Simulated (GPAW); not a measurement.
# How the form of the self-energy moves the gap of KI (Fm-3m)

Aim: compare treatments of exchange, screening and correlation for the gap of KI (Fm-3m).

Calculated with GPAW 26.7.0; PBE and many-body steps on it, plane waves.

### Step 1. Set-up

It takes space group Fm-3m (No. 225, cubic). The conventional cell has a = 7.066 Å, b = 7.066 Å, c = 7.066 Å, α = 90.00°, β = 90.00°, γ = 90.00°. K has 6 I at 3.53 Å nearest. Nearest to I lie 6 K at 3.53 Å. Farther neighbours and most contacts between anions are not listed.

Structure file:

```cif
data_structure
_symmetry_space_group_name_H-M 'P 1'
_symmetry_Int_Tables_number 1
_cell_length_a 4.9961
_cell_length_b 4.9961
_cell_length_c 4.9961
_cell_angle_alpha 60.000
_cell_angle_beta 60.000
_cell_angle_gamma 60.000
_cell_volume 88.18
loop_
_atom_site_label
_atom_site_type_symbol
_atom_site_fract_x
_atom_site_fract_y
_atom_site_fract_z
_atom_site_occupancy
K1 K 0.00000 0.00000 0.00000 1
I2 I 0.50000 0.50000 0.50000 1
```

The cell and positions come from the Crystallography Open Database and are kept as given unless a step says otherwise. Spin-orbit coupling is left out unless a step names it.

### Step 2. Empty states on the mesh, 4×4×4 mesh, 473 bands

This step: GPAW 26.7.0; DFT, PBE, plane waves, PAW.

The sums over transitions need many empty states on a uniform mesh; this step solves for them.

File run.py:

```python
import json
import numpy as np
from gpaw.mpi import world
from gpaw import GPAW

calc = GPAW('gs.gpw').fixed_density(kpts={'size': (4, 4, 4), 'gamma': True},
    parallel={'domain': 1, 'band': 1},
    txt='nscf.txt')
calc.diagonalize_full_hamiltonian(nbands=473)
calc.write('full.gpw', mode='all')
res = {}
kpts = calc.get_ibz_k_points()
res['kpts'] = kpts
res['eigenvalues'] = [calc.get_eigenvalues(kpt=k) for k in range(len(kpts))]
res['n_electrons'] = calc.get_number_of_electrons()

if world.rank == 0:
    with open('result.json', 'w') as f:
        json.dump(res, f, default=lambda x: x.tolist())
```

Run with:

```sh
$ mpirun -n 4 gpaw python run.py
```

Numbers of over 12 decimals in the logs are rounded to 6 here.

Log:

```text
Diagonalizing LCAO Hamiltonian
Converting LCAO to pw mode
convergence criteria:
- Maximum integral of absolute [eigenst]ate change: 4e-08 eV^2 / valence electron
maximum number of iterations: 100

SCF iterations
|iter     |     time |      energy | eigst |  dens |
|iter:   1|  |             | +1.58 |       |
|iter:   2|  |             | +0.50 |       |
|iter:   3|  |             | -0.15 |       |
[...]
|iter:  25|  |             | -6.97 |       |
|iter:  26|  |             | -7.18 |       |
|iter:  27|  |             | -7.44c|       |
SCF steps: 27
  __  _  _
 | _ |_)|_||  |
 |__||  | ||/\| - 26.7.0

Input parameters:
  mode=PW(ecut=450.000000),
  convergence={'density': 1e-06, 'bands': -3},
  gpts=array([25, 25, 25]),
  kpts=MonkhorstPack(size=(4, 4, 4), gamma=True),
  maxiter=100,
  nbands=15,
  occupations=Occupations(name='fermi-dirac', width=0.001, fixmagmom=False),
  parallel={'domain': 1, 'band': 1},
  xc=XC(name='PBE')
Matrix size: 1924x1924
# Writing to full.gpw (mode='all')
  [... matrices ...]

timing:  # [seconds]
  Total: 15.950  # ━━━━━━━━━━━━━━━━━━━━━━━━━━━━━━━━━━━━━━━━━━━━━━━━━━━━━━━━━━
```

Run time: 21 s. Hardware: 4 MPI ranks of Arm Neoverse V1, shared host; peak memory 1.9 GiB.

This step gave:

```yaml
gap: 3.977 eV
k_of_the_valence_top: 0, 0, 0
k_of_the_conduction_bottom: 0, 0, 0
least_direct_gap: 3.977 eV
k_points_computed: 8
lowest_point_of_the_top_converged_band_above_the_valence_top: 167.6972 eV
```

On this mesh the gap is 3.977 eV.

### Step 3. G0W0, Godby-Needs plasmon pole

Now the one-shot GW correction: screening in the RPA, then the self-energy of the levels asked for.

This step: G0W0 with a vertex from the rALDA kernel on PBE, plane waves, PAW.

File run.py:

```python
import json
import numpy as np
from gpaw.mpi import world
from gpaw.response.g0w0 import G0W0

gw = G0W0('full.gpw',
    filename='gw',
    kpts=[0],
    bands=(6, 10),
    ecut=175,
    nbands=463,
    integrate_gamma='WS',
    ppa=True,
    xc='rALDA',
    fxc_mode=None,
    fxc_modes=['GWP', 'GWS', 'GWG'],
    do_GW_too=True)
gw.calculate()
res = {mode: {k: v for k, v in r.items() if k != 'sigma_eskwn'}
       for mode, r in gw.all_results.items()}

if world.rank == 0:
    with open('result.json', 'w') as f:
        json.dump(res, f, default=lambda x: x.tolist())
```

Run with:

```sh
$ mpirun -n 4 gpaw python run.py
```

Log:

```text
Using integrator: PointIntegrator
FrequencyGridDescriptor(from 0.000+0.000j to 0.000+27.211j eV, 2 points)
Nonperiodic BCs:  [False False False]
Using integrator: PointIntegrator
FrequencyGridDescriptor(from 0.000+0.000j to 0.000+27.211j eV, 2 points)
Nonperiodic BCs:  [False False False]
  ___  _ _ _
 |   || | | |
 | | || | | |
 |__ ||_____|
 |___|

BZ k-points: Symmetries present (total): 48

  [... matrices ...]
64 k-points: 4 x 4 x 4 Monkhorst-Pack grid + [1/8,1/8,1/8]
8 k-points in the irreducible part of the Brillouin zone
       k-points in crystal coordinates                weights
   0:     0.00000000    0.00000000    0.00000000          1/64
   1:     0.25000000    0.25000000    0.00000000          6/64
   2:     0.25000000    0.25000000    0.25000000          8/64
   3:     0.50000000    0.25000000   -0.25000000          6/64
   4:     0.50000000    0.25000000    0.25000000         12/64
   5:     0.50000000    0.50000000    0.00000000          3/64
   6:     0.50000000    0.50000000    0.25000000         24/64
   7:     0.50000000    0.50000000    0.50000000          4/64

Distributing spins, k-points and bands (1 x 1 x 4) over 4 processes
Number of blocks: 1

Quasi particle states:
k-points (IBZ indices): [0]
Band range: (6, 10)
  [... matrices ...]
Computational parameters:
Plane wave cut-off: 175 eV
Number of bands: 463
Coulomb cutoff: None
Broadening: 0.1 eV

fxc modes: GW, GWG, GWP, GWS
Kernel: rALDA
Using Godby-Needs plasmon-pole approximation:
  Fitting energy: i*E0, E0 = 1.000 Hartree
Summing all q:

Calculating screened Coulomb potential
No Coulomb truncation
FrequencyGridDescriptor(from 0.000+0.000j to 0.000+27.211j eV, 2 points)
Removing empty qpoint cache files...

Calculating chi0 body with:
    Ground state adapter containing:
    Number of spins: 1
    Number of kpoints: 64
    Number of irreducible kpoints: 8
    Number of completely occupied states: 8
    Number of partially occupied states: 8
    Occupied states memory: 1.907349 M / cpu

    Linear response parametrization:
    q_c: [0.0, 0.0, 0.0]
    Number of frequency points: 2
    Planewave cutoff: 175.0
    Number of bands: 463
    Number of planewaves: 459
    Broadening (eta): 1e-06
    comm.size: 4
    kncomm.size: 4
    blockcomm.size: 1

    Memory estimate of potentially large arrays:
        chi0_wGG: 6.429474 M / cpu
Integrating chi0 body.

Symmetries of q_c:
    Direct symmetries (Uq -> q): 48
    Indirect symmetries (TUq -> q): 0
In total 48 allowed symmetries.

  [... matrices ...]
8 groups of equivalent kpoints. 87.5% reduction.

Integral kind: response function
Integrating chi0 head and wings.

Symmetries of q_c:
    Direct symmetries (Uq -> q): 48
    Indirect symmetries (TUq -> q): 0
In total 48 allowed symmetries.

  [... matrices ...]
8 groups of equivalent kpoints. 87.5% reduction.

Integral kind: response function wings
Calculating rALDA kernel at 175.0 eV cutoff
q point 0 complete
q point 1 complete
q point 2 complete
q point 3 complete
q point 4 complete
q point 5 complete
q point 6 complete
q point 7 complete

Calculating chi0 body with:
    Ground state adapter containing:
    Number of spins: 1
    Number of kpoints: 64
[... the further q-points ...]

Results:
f:      Occupation numbers
eps:     KS-eigenvalues [eV]
vxc:     KS vxc [eV]
exx:     Exact exchange [eV]
sigma:   Self-energies [eV]
dsigma:  Self-energy derivatives
Z:       Renormalization factors
qp:      QP-energies [eV]

k-point 0 (0): (0.000, 0.000, 0.000)                GWP
band       f     eps     vxc     exx   sigma  dsigma       Z      qp
                                                                  GWP
   6   1.000   0.472 -14.167 -17.271   1.036  -0.235   0.810  -1.202
   7   1.000   0.472 -14.167 -17.271   1.036  -0.235   0.810  -1.202
   8   0.000   4.449  -7.838  -4.348  -3.132  -0.177   0.849   4.753
   9   0.000   6.979  -8.262  -3.910  -3.362  -0.187   0.843   7.813
                                                                  GWS
   6   1.000   0.472 -14.167 -17.271   1.592  -0.196   0.836  -0.792
   7   1.000   0.472 -14.167 -17.271   1.592  -0.196   0.836  -0.792
[...]
GWG
[...]
GW
[...]
7   1.000   0.472 -14.167 -17.271   1.048  -0.219   0.821  -1.216
   8   0.000   4.449  -7.838  -4.348  -2.939  -0.163   0.860   4.923
   9   0.000   6.979  -8.262  -3.910  -3.159  -0.172   0.853   7.997
```

It took 23 min on 4 MPI ranks; peak memory 8 GiB; 1.6 h of CPU time.

Numbers from this step:

```yaml
gap_with_the_vertex_in_the_polarisability: 5.955 eV
gap_with_the_vertex_in_the_self_energy: 6.255 eV
gap_with_the_vertex_in_both: 6.090 eV
g0w0_gap_on_the_points_computed: 6.139 eV
least_direct_g0w0_gap_on_the_computed_points: 6.139 eV
z_at_the_valence_top: 0.8206
z_at_the_conduction_bottom: 0.8602
starting_gap_on_the_mesh: 3.977 eV
k_of_the_valence_top: 0, 0, 0
k_of_the_conduction_bottom: 0, 0, 0
```

The gap on the mesh goes from 3.98 eV to 6.14 eV, a correction of +2.16 eV.

### Step 4. G0W0 with rALDA vertex

Changes to run.py since step 3:

```diff
@@ -9,4 +9,4 @@
     bands=(6, 10),
-    ecut=175,
-    nbands=463,
+    ecut=105,
+    nbands=215,
     integrate_gamma='WS',
@@ -14,5 +14,3 @@
     xc='rALDA',
-    fxc_mode=None,
-    fxc_modes=['GWP', 'GWS', 'GWG'],
-    do_GW_too=True)
+    fxc_mode='GWG')
 gw.calculate()
```

Run with:

```sh
$ mpirun -n 4 gpaw python run.py
```

Log:

```text
Using integrator: PointIntegrator
FrequencyGridDescriptor(from 0.000+0.000j to 0.000+27.211j eV, 2 points)
Nonperiodic BCs:  [False False False]
Using integrator: PointIntegrator
FrequencyGridDescriptor(from 0.000+0.000j to 0.000+27.211j eV, 2 points)
Nonperiodic BCs:  [False False False]
  ___  _ _ _
 |   || | | |
 | | || | | |
 |__ ||_____|
 |___|

BZ k-points: Symmetries present (total): 48

  [... matrices ...]
64 k-points: 4 x 4 x 4 Monkhorst-Pack grid + [1/8,1/8,1/8]
8 k-points in the irreducible part of the Brillouin zone
       k-points in crystal coordinates                weights
   0:     0.00000000    0.00000000    0.00000000          1/64
   1:     0.25000000    0.25000000    0.00000000          6/64
   2:     0.25000000    0.25000000    0.25000000          8/64
[...]
6:     0.50000000    0.50000000    0.25000000         24/64
   7:     0.50000000    0.50000000    0.50000000          4/64

Distributing spins, k-points and bands (1 x 1 x 4) over 4 processes
Number of blocks: 1

Quasi particle states:
k-points (IBZ indices): [0]
Band range: (6, 10)
  [... matrices ...]
Computational parameters:
Plane wave cut-off: 105 eV
Number of bands: 215
Coulomb cutoff: None
Broadening: 0.1 eV

fxc modes: GWG
Kernel: rALDA
Using Godby-Needs plasmon-pole approximation:
  Fitting energy: i*E0, E0 = 1.000 Hartree
Summing all q:

Calculating screened Coulomb potential
No Coulomb truncation
FrequencyGridDescriptor(from 0.000+0.000j to 0.000+27.211j eV, 2 points)
Removing empty qpoint cache files...

Calculating chi0 body with:
    Ground state adapter containing:
    Number of spins: 1
    Number of kpoints: 64
    Number of irreducible kpoints: 8
    Number of completely occupied states: 8
    Number of partially occupied states: 8
    Occupied states memory: 1.907349 M / cpu

    Linear response parametrization:
    q_c: [0.0, 0.0, 0.0]
    Number of frequency points: 2
    Planewave cutoff: 105.0
    Number of bands: 215
    Number of planewaves: 181
    Broadening (eta): 1e-06
    comm.size: 4
    kncomm.size: 4
    blockcomm.size: 1

    Memory estimate of potentially large arrays:
        chi0_wGG: 0.999786 M / cpu
Integrating chi0 body.

Symmetries of q_c:
    Direct symmetries (Uq -> q): 48
    Indirect symmetries (TUq -> q): 0
In total 48 allowed symmetries.

  [... matrices ...]
8 groups of equivalent kpoints. 87.5% reduction.

Integral kind: response function
Integrating chi0 head and wings.

Symmetries of q_c:
    Direct symmetries (Uq -> q): 48
    Indirect symmetries (TUq -> q): 0
In total 48 allowed symmetries.

  [... matrices ...]
8 groups of equivalent kpoints. 87.5% reduction.

Integral kind: response function wings
Calculating rALDA kernel at 105.0 eV cutoff
q point 0 complete
q point 1 complete
q point 2 complete
[...]
q point 6 complete
q point 7 complete

Calculating chi0 body with:
    Ground state adapter containing:
    Number of spins: 1
    Number of kpoints: 64
[... the further q-points ...]

Results:
f:      Occupation numbers
eps:     KS-eigenvalues [eV]
vxc:     KS vxc [eV]
exx:     Exact exchange [eV]
sigma:   Self-energies [eV]
dsigma:  Self-energy derivatives
Z:       Renormalization factors
qp:      QP-energies [eV]

k-point 0 (0): (0.000, 0.000, 0.000)                GWG
band       f     eps     vxc     exx   sigma  dsigma       Z      qp
                                                                  GWG
   6   1.000   0.472 -14.167 -17.271   1.689  -0.209   0.827  -0.699
   7   1.000   0.472 -14.167 -17.271   1.689  -0.209   0.827  -0.699
   8   0.000   4.449  -7.838  -4.348  -2.437  -0.145   0.873   5.369
   9   0.000   6.979  -8.262  -3.910  -2.658  -0.156   0.865   8.443
```

Wall time 3.7 min (4 MPI ranks); peak memory 4.2 GiB.

Numbers from this step:

| Quantity | Value |
| --- | --- |
| quasiparticle gap on the points computed | 6.068 eV |
| least direct quasiparticle gap on the computed points | 6.068 eV |
| Z at the valence top | 0.8273 |
| Z at the conduction bottom | 0.8731 |
| starting gap on the mesh | 3.977 eV |
| k of the valence top | 0, 0, 0 |
| k of the conduction bottom | 0, 0, 0 |

Against G0W0 in GPAW (4×4×4 mesh, 463 bands, screening to 175 eV, Godby-Needs plasmon pole), the gap moves by −0.071 eV.

### Step 5. The runs together

Times are wall times on 4 MPI ranks of Arm Neoverse V1, shared host, good to a factor of about two.

| run | mesh | bands | screening cutoff (eV) | DFT gap (eV) | gap on the mesh (eV) | direct (eV) | time |
| --- | --- | --- | --- | --- | --- | --- | --- |
| G0W0, Godby-Needs plasmon pole | 4×4×4 | 463 | 175 | 3.977 | 6.139 | 6.139 | 23 min |
| G0W0 with rALDA vertex | 4×4×4 | 215 | 105 | 3.977 | 6.068 | 6.068 | 3.7 min |

### Step 6. Outcome

| Item | Value |
| --- | --- |
| G0W0, Godby-Needs plasmon pole | 6.139 eV |
| G0W0 with rALDA vertex | 6.068 eV |
| known limits | not at the basis limit; no spin-orbit coupling |

In words: G0W0 with rALDA vertex: −0.071 eV against G0W0, Godby-Needs plasmon pole, at other bands or cutoff, so not like for like. With the rALDA kernel as a vertex the gap is 5.95 eV (in the polarisability), 6.26 eV (in the self-energy) and 6.09 eV (in both), against 6.14 eV without. Bands and cutoff are finite, so the gap is not at the basis limit. The miss can reach some tenths of an eV and take either sign; the mesh is an error of its own. These stock PAW sets were not made for GW; the filled d or f shell of I lies in the frozen core, which bears on start and correction. In the G0W0 runs levels were corrected at 1 k point alone, so a gap called «on the mesh» is the least over those, and an edge elsewhere would be missed. The many-body steps are scalar-relativistic: spin-orbit coupling is not in them.

[Paths, hosts, dates, memory and timing lines, banners, echoed tables and standing remarks are left out of the program output.]

[Logs are printed without paths, hosts, clocks, repeated set-up lines and the standing remarks that a program may print on its own settings, such as how far it seeks lower states.]

[Runs of the session that timed out or met a known fault of the program may be left out.]

[Hosts, paths, dates, database ids (printed as entryN), source tags and the programs' standing remarks are cut or masked in the printed files.]
